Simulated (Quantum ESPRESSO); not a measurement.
# Angle-resolved view of the (001) face of hcp Ru (5-atom slab)

How far below the vacuum do the levels of the (001) face of hcp Ru (5-atom slab) lie, and where along the normal do they sit?

From the literature, measured:
- Relaxation, delta d1, first interlayer relaxation from earlier SXRD study: -2.4 % (surface x-ray diffraction; Ru(0001) crystal, earlier work; Literature value cited from an earlier study; possible hydrogen adsorption effect debated). Quoted in “Determining the structure of Ru(0001) from low-energy electron diffraction of a single terrace”, 2006, arxiv:cond-mat/0601475.
- Core-level shift, Ru 3d5/2 SCLS, clean surface, first layer S1 against bulk, fit strategy (ii): -360 meV (high-resolution synchrotron XPS; clean single crystal in UHV, below 130 K; value depends slightly on fit strategy (-366 meV in strategy i)). “Surface Core Level Shifts of Clean and Oxygen Covered Ru(0001)”, 2001, arxiv:cond-mat/0102350.
- Core-level shift, Ru 3d5/2 first-layer atom S1 relative to bulk, clean surface: -371 meV (high-resolution XPS; clean single-crystal surface). “O- and H- induced surface core level shifts on Ru(0001): Prevalence of the additivity rule”, 2008, arxiv:0810.2977.

Method: DFT, PBEsol, plane waves, ultrasoft GBRV pseudopotentials, scalar-relativistic, in Quantum ESPRESSO 7.5.

## Step 1: The structure

The cell holds 5 atoms: 5 Ru. Cell: a = 2.706 Å, b = 2.706 Å, c = 22.562 Å, α = 90.0°, β = 90.0°, γ = 60.0°. It derives from Ru. How the cell was made: stoichiometric; both faces alike; layers: 5. Regions: L1, 1 atom (1 Ru); L2, 1 atom (1 Ru); L3, 1 atom (1 Ru); rest, 2 atoms (2 Ru). Vacuum lies along c.

## Step 2: Relaxing the atoms

The cut or typed positions aren't at rest, and spectra shift with geometry, so the relaxation comes first. 1 atoms are held to stand for the bulk.

Input file relax.in:

```
&control
  calculation = 'relax'
  prefix = 'pes'
  outdir = './tmp'
  pseudo_dir = './pp'
  tprnfor = .true.
  nstep = 45
  forc_conv_thr = 0.00117
/
&system
  ibrav = 0
  nat = 5
  ntyp = 1
  ecutwfc = 40.0
  ecutrho = 200.0
  occupations = 'smearing'
  nbnd = 48
  smearing = 'fd'
  degauss = 0.00367
/
&electrons
  conv_thr = 3e-08
  mixing_beta = 0.3
  electron_maxstep = 120
  mixing_mode = 'local-TF'
/
&ions
/
ATOMIC_SPECIES
Ru 101.0700 ru_pbesol_v1.2.uspp.F.UPF
CELL_PARAMETERS angstrom
 2.706000000 0.000000000 0.000000000
 1.353000000 2.343464743 0.000000000
 0.000000000 0.000000000 22.561784000
ATOMIC_POSITIONS crystal
Ru 0.000000000 0.000000000 0.689740847
Ru 0.666666667 0.666666667 0.594870423
Ru 0.000000000 0.000000000 0.500000000 0 0 0
Ru 0.666666667 0.666666667 0.405129577
Ru 0.000000000 0.000000000 0.310259153
K_POINTS automatic
12 12 1 0 0 0
```

The run is started by

```
$ OMP_NUM_THREADS=1 mpirun -n 4 pw.x -nk 4 -in relax.in > relax.out
```

Log:

```text
Program PWSCF v.7.5 starts

     This program is part of the open-source Quantum ESPRESSO suite
     for quantum simulation of materials; please cite
         "P. Giannozzi et al., J. Phys.:Condens. Matter 21 395502 (2009);
         "P. Giannozzi et al., J. Phys.:Condens. Matter 29 465901 (2017);
         "P. Giannozzi et al., J. Chem. Phys. 152 154105 (2020);
          URL
     in publications or presentations arising from this work. More details at

     Parallel version (MPI & OpenMP), running on       4 processor cores
     Number of MPI processes:                 4
     Threads/MPI process:                     1

     MPI processes distributed on     1 nodes
     345736 MiB available memory on the printing compute node when the environment starts

     Current dimensions of program PWSCF are:
     Max number of different atomic species (ntypx) = 10
     Max number of k-points (npk) =  40000
     Max angular momentum in pseudopotentials (lmaxx) =  4
     Message from routine setup:
     using ibrav=0 with symmetry is DISCOURAGED, use correct ibrav instead

     K-points division:     npool     =       4
     Subspace diagonalization in iterative solution of the eigenvalue problem:
     a serial algorithm will be used

     G-vector sticks info
     --------------------
     sticks:   dense  smooth     PW     G-vecs:    dense   smooth      PW
     Sum         361     295     91                46235    33081    6165

     Using Slab Decomposition

     bravais-lattice index     =            0
     lattice parameter (alat)  =       5.1136  a.u.
     unit-cell volume          =     965.5088 (a.u.)^3
     number of atoms/cell      =            5
     number of atomic types    =            1
     number of electrons       =        80.00
     number of Kohn-Sham states=           48
     kinetic-energy cutoff     =      40.0000  Ry
     charge density cutoff     =     200.0000  Ry
     scf convergence threshold =      3.0E-08
     mixing beta               =       0.3000
     number of iterations used =            8  local-TF  mixing
     energy convergence thresh.=      1.0E-04
     force convergence thresh. =      1.2E-03
     Exchange-correlation= SLA  PW   PSX  PSC
                           (   1   4  10   8   0   0   0)
     nstep                     =           45

     celldm(1)=   5.113599  celldm(2)=   0.000000  celldm(3)=   0.000000
     celldm(4)=   0.000000  celldm(5)=   0.000000  celldm(6)=   0.000000

     crystal axes: (cart. coord. in units of alat)
               a(1) = (   1.000000   0.000000   0.000000 )
               a(2) = (   0.500000   0.866025   0.000000 )
               a(3) = (   0.000000   0.000000   8.337688 )

     reciprocal axes: (cart. coord. in units 2 pi/alat)
               b(1) = (  1.000000 -0.577350  0.000000 )
               b(2) = (  0.000000  1.154701  0.000000 )
               b(3) = (  0.000000  0.000000  0.119937 )

     PseudoPot. # 1 for Ru read from file:
     ./pp/ru_pbesol_v1.2.uspp.F.UPF
     Pseudo is Ultrasoft + core correction, Zval = 16.0
     Generated by new atomic code, or converted to UPF format
     Using radial grid of  967 points,  6 beta functions with:
                l(1) =   0
                l(2) =   0
                l(3) =   1
                l(4) =   1
                l(5) =   2
                l(6) =   2
     Q(r) pseudized with  8 coefficients,  rinner =    1.300   1.300   1.300
                                                       1.300   1.300

     atomic species   valence    mass     pseudopotential
     Ru               16.00   101.07000     Ru( 1.00)

     12 Sym. Ops. (no inversion) found

   Cartesian axes

     site n.     atom                  positions (alat units)
         1        Ru     tau(   1) = (   0.0000000   0.0000000   5.7508441  )
         2        Ru     tau(   2) = (   1.0000000   0.5773503   4.9598440  )
         3        Ru     tau(   3) = (   0.0000000   0.0000000   4.1688441  )
         4        Ru     tau(   4) = (   1.0000000   0.5773503   3.3778441  )
         5        Ru     tau(   5) = (   0.0000000   0.0000000   2.5868440  )

     number of k points=    19  Fermi-Dirac smearing, width (Ry)=  0.0037
                       cart. coord. in units 2pi/alat
        k(    1) = (   0.0000000   0.0000000   0.0000000), wk =   0.0138889
        k(    2) = (   0.0000000   0.0962250   0.0000000), wk =   0.0833333
        k(    3) = (   0.0000000   0.1924501   0.0000000), wk =   0.0833333
        k(    4) = (   0.0000000   0.2886751   0.0000000), wk =   0.0833333
        k(    5) = (   0.0000000   0.3849002   0.0000000), wk =   0.0833333
        k(    6) = (   0.0000000   0.4811252   0.0000000), wk =   0.0833333
        k(    7) = (   0.0000000  -0.5773503   0.0000000), wk =   0.0416667
        k(    8) = (   0.0833333   0.1443376   0.0000000), wk =   0.0833333
        k(    9) = (   0.0833333   0.2405626   0.0000000), wk =   0.1666667
        k(   10) = (   0.0833333   0.3367877   0.0000000), wk =   0.1666667
        k(   11) = (   0.0833333   0.4330127   0.0000000), wk =   0.1666667
        k(   12) = (   0.0833333  -0.6254628   0.0000000), wk =   0.1666667
        k(   13) = (   0.1666667   0.2886751   0.0000000), wk =   0.0833333
        k(   14) = (   0.1666667   0.3849002   0.0000000), wk =   0.1666667
        k(   15) = (   0.1666667  -0.6735753   0.0000000), wk =   0.1666667
        k(   16) = (   0.1666667  -0.5773503   0.0000000), wk =   0.0833333
        k(   17) = (   0.2500000  -0.7216878   0.0000000), wk =   0.0833333
        k(   18) = (   0.2500000  -0.6254628   0.0000000), wk =   0.1666667
        k(   19) = (   0.3333333  -0.5773503   0.0000000), wk =   0.0277778

     Dense  grid:    46235 G-vectors     FFT dimensions: (  24,  24, 192)

     Smooth grid:    33081 G-vectors     FFT dimensions: (  24,  24, 180)

     Estimated max dynamical RAM per process >      87.11 MB

     Estimated total dynamical RAM >     314.59 MB

     Initial potential from superposition of free atoms

     starting charge      74.9999, renormalised to      80.0000

     negative rho (up, down):  3.905E-01 0.000E+00
     Starting wfcs are   65 randomized atomic wfcs

     total cpu time spent up to now is        2.3 secs

     per-process dynamical memory:    56.5 Mb

     Self-consistent Calculation

     iteration #  1     ecut=    40.00 Ry     beta= 0.30
     Davidson diagonalization with overlap
     ethr =  1.00E-02,  avg # of iterations =  2.4

     negative rho (up, down):  3.911E-01 0.000E+00

     total cpu time spent up to now is        3.9 secs

     total energy              =    -972.17926899 Ry
[...]
WARNING: bfgs curvature condition failed, Theta= 0.954
     new trust radius        =       0.0149954554 bohr
     new conv_thr            =       0.0000000008 Ry

ATOMIC_POSITIONS (crystal)
Ru              -0.0000000000       -0.0000000000        0.6861627494
Ru               0.6666666670        0.6666666670        0.5956856079
Ru               0.0000000000        0.0000000000        0.5000000000    0   0   0
Ru               0.6666666670        0.6666666670        0.4043143921
Ru               0.0000000000        0.0000000000        0.3138372506

     XML data file
     NEW-OLD atomic charge density approx. for the potential

[...]
per-process dynamical memory:   100.3 Mb

     Self-consistent Calculation

[...]
End of self-consistent calculation

[...]
k = 0.0000-0.5774 0.0000 (  4142 PWs)   bands (ev):

[...]
k = 0.0833-0.6255 0.0000 (  4140 PWs)   bands (ev):

[...]
k = 0.1667-0.6736 0.0000 (  4140 PWs)   bands (ev):

[...]
k = 0.1667-0.5774 0.0000 (  4133 PWs)   bands (ev):

[...]
k = 0.2500-0.7217 0.0000 (  4141 PWs)   bands (ev):

[...]
k = 0.2500-0.6255 0.0000 (  4118 PWs)   bands (ev):

[...]
k = 0.3333-0.5774 0.0000 (  4119 PWs)   bands (ev):

[...]
the Fermi energy is     8.6202 ev

!    total energy              =    -971.05633740 Ry
[...]
smearing contrib. (-TS)   =      -0.00400369 Ry
     internal energy E=F+TS    =    -971.05233371 Ry

     The total energy is F=E-TS. E is the sum of the following terms:
     one-electron contribution =   -7463.29678310 Ry
     hartree contribution      =    3746.51179125 Ry
     xc contribution           =    -128.63955438 Ry
     ewald contribution        =    2874.37221252 Ry

     convergence has been achieved in  14 iterations

[...]
Forces acting on atoms (cartesian axes, Ry/au):

     atom    1 type  1   force =    -0.00000000    0.00000000   -0.00146450
     atom    2 type  1   force =     0.00000000    0.00000000   -0.00887434
     atom    3 type  1   force =     0.00000000   -0.00000000    0.00000000
     atom    4 type  1   force =     0.00000000    0.00000000    0.00887434
     atom    5 type  1   force =    -0.00000000    0.00000000    0.00146450

     Total force =     0.012720     Total SCF correction =     0.000141
     Energy error            =      3.4E-04 Ry
     Gradient error          =      8.9E-03 Ry/Bohr

     number of scf cycles    =   6
     number of bfgs steps    =   5

     energy             old  =    -971.0560010671 Ry
     energy             new  =    -971.0563373999 Ry

     CASE: energy            _new < energy            _old

     new trust radius        =       0.0224931831 bohr
     new conv_thr            =       0.0000000010 Ry

ATOMIC_POSITIONS (crystal)
Ru              -0.0000000000       -0.0000000000        0.6856562573
Ru               0.6666666670        0.6666666670        0.5951580397
Ru               0.0000000000        0.0000000000        0.5000000000    0   0   0
Ru               0.6666666670        0.6666666670        0.4048419603
Ru               0.0000000000        0.0000000000        0.3143437427

     XML data file
     NEW-OLD atomic charge density approx. for the potential

[...]
per-process dynamical memory:   100.3 Mb

     Self-consistent Calculation

[...]
total energy              =    -971.05668326 Ry
     estimated scf accuracy    <       0.00004483 Ry

     iteration #  9     ecut=    40.00 Ry     beta= 0.30
     Davidson diagonalization with overlap
     ethr =  5.43E-08,  avg # of iterations =  1.0

     negative rho (up, down):  3.812E-01 0.000E+00

     total cpu time spent up to now is      137.4 secs

     total energy              =    -971.05669554 Ry
     estimated scf accuracy    <       0.00000392 Ry

     iteration # 10     ecut=    40.00 Ry     beta= 0.30
     Davidson diagonalization with overlap
     ethr =  4.90E-09,  avg # of iterations =  2.6

     negative rho (up, down):  3.813E-01 0.000E+00

     total cpu time spent up to now is      138.7 secs

     total energy              =    -971.05669680 Ry
     estimated scf accuracy    <       0.00001442 Ry

     iteration # 11     ecut=    40.00 Ry     beta= 0.30
     Davidson diagonalization with overlap
     ethr =  4.90E-09,  avg # of iterations =  2.5

     negative rho (up, down):  3.813E-01 0.000E+00

     total cpu time spent up to now is      140.1 secs

     total energy              =    -971.05669818 Ry
     estimated scf accuracy    <       0.00000121 Ry

     iteration # 12     ecut=    40.00 Ry     beta= 0.30
     Davidson diagonalization with overlap
     ethr =  1.51E-09,  avg # of iterations =  2.4

     negative rho (up, down):  3.813E-01 0.000E+00

     total cpu time spent up to now is      141.5 secs

     total energy              =    -971.05669826 Ry
     estimated scf accuracy    <       0.00000029 Ry

     iteration # 13     ecut=    40.00 Ry     beta= 0.30
     Davidson diagonalization with overlap
     ethr =  3.68E-10,  avg # of iterations =  1.2

     negative rho (up, down):  3.813E-01 0.000E+00

     total cpu time spent up to now is      142.7 secs

     total energy              =    -971.05669825 Ry
     estimated scf accuracy    <       0.00000006 Ry

     iteration # 14     ecut=    40.00 Ry     beta= 0.30
     Davidson diagonalization with overlap
     ethr =  7.98E-11,  avg # of iterations =  2.9

     negative rho (up, down):  3.813E-01 0.000E+00

     total cpu time spent up to now is      144.1 secs

     total energy              =    -971.05669826 Ry
     estimated scf accuracy    <          2.0E-09 Ry

     iteration # 15     ecut=    40.00 Ry     beta= 0.30
     Davidson diagonalization with overlap
     ethr =  2.55E-12,  avg # of iterations =  3.4

     negative rho (up, down):  3.813E-01 0.000E+00

     total cpu time spent up to now is      145.7 secs

     total energy              =    -971.05669827 Ry
     estimated scf accuracy    <          1.8E-09 Ry

     iteration # 16     ecut=    40.00 Ry     beta= 0.30
     Davidson diagonalization with overlap
     ethr =  2.22E-12,  avg # of iterations =  1.9

     negative rho (up, down):  3.813E-01 0.000E+00

     total cpu time spent up to now is      146.8 secs

     End of self-consistent calculation

[...]
k = 0.0000 0.1925 0.0000 (  4075 PWs)   bands (ev):

[...]
k = 0.0000 0.2887 0.0000 (  4133 PWs)   bands (ev):

[...]
k = 0.0000 0.3849 0.0000 (  4147 PWs)   bands (ev):

[...]
k = 0.0000 0.4811 0.0000 (  4143 PWs)   bands (ev):

[...]
k = 0.0000-0.5774 0.0000 (  4142 PWs)   bands (ev):

[...]
k = 0.0833 0.1443 0.0000 (  4075 PWs)   bands (ev):

[...]
k = 0.0833 0.2406 0.0000 (  4106 PWs)   bands (ev):

[...]
7.8767   7.9859   8.3028   8.5497   9.0872   9.1294   9.9368  10.1056

          k = 0.0833 0.3368 0.0000 (  4127 PWs)   bands (ev):

   -64.5268 -64.5141 -64.3534 -64.0705 -64.0704 -34.8608 -34.8320 -34.7502
   -34.6788 -34.4391 -34.3418 -34.3323 -34.2577 -34.1508 -34.1163 -34.0913
   -33.9522 -33.9503 -33.8379 -33.8378   2.7661   3.0061   3.3047   3.5918
     3.7800   4.0323   4.6157   4.7581   4.8522   5.7026   5.7558   5.9089
     6.3575   6.4938   6.6866   6.9300   6.9670   7.4140   7.9413   8.4291
     8.4827   8.6971   9.0342   9.3505   9.4973   9.6370  10.2663  10.2732

          k = 0.0833 0.4330 0.0000 (  4141 PWs)   bands (ev):

   -64.4957 -64.4885 -64.3359 -64.0499 -64.0499 -34.9334 -34.9097 -34.8145
   -34.7565 -34.5266 -34.3970 -34.3911 -34.3277 -34.2298 -34.1
```

Wall time 3.1 min (4 MPI ranks of Intel Xeon Platinum 8375C at 2.90GHz (Ice Lake), shared host).

Step by step:

| step | energy less that of the first step (eV) | largest force (eV/Å) |
| --- | --- | --- |
| 1 | 0.0000 | 0.9652 |
| 2 | -0.0483 | 0.6990 |
| 3 | -0.0765 | 0.4014 |
| 4 | -0.0872 | 0.2910 |
| 5 | -0.0910 | 0.2799 |
| 6 | -0.0955 | 0.2282 |
| 7 | -0.1005 | 0.1282 |
| 8 | -0.1026 | 0.0065 |
| 9 | -0.1026 | 0.0005 |

The atoms that moved most (Å):

| atom | dx | dy | dz | length |
| --- | --- | --- | --- | --- |
| Ru1 | 0.000 | 0.000 | -0.106 | 0.106 |
| Ru5 | 0.000 | 0.000 | 0.106 | 0.106 |
| Ru4 | 0.000 | 0.000 | 0.008 | 0.008 |
| Ru2 | 0.000 | 0.000 | -0.008 | 0.008 |

The relaxed structure:

```xyz
5
Lattice="2.7060 0.0000 0.0000 1.3530 2.3435 0.0000 0.0000 0.0000 22.5618" Properties=species:S:1:pos:R:3
Ru    0.0000    0.0000   15.4563
Ru    2.7060    1.5623   13.4136
Ru    0.0000    0.0000   11.2809
Ru    2.7060    1.5623    9.1481
Ru    0.0000    0.0000    7.1055
```

Numbers from this step:

- free energy: -13211.9016 eV
- Fermi energy: 8.617 eV

The relaxation ends 21 meV an atom lower, with a reported largest force of 4.6e-4 eV/Å.

(Part 1 of 4 ends here.)

[Logs are printed without paths, hosts, clocks, repeated set-up lines and the standing remarks that a program may print on its own settings, such as how far it seeks lower states.]

[Hosts, paths, dates, database ids (printed as entryN), source tags and the programs' standing remarks are cut or masked in the printed files.]

[Maps of the electrostatic potential energy from the unnamed code leave out the sawtooth potential of an applied field or a dipole correction, so their vacuum need not be flat; work functions include it.]
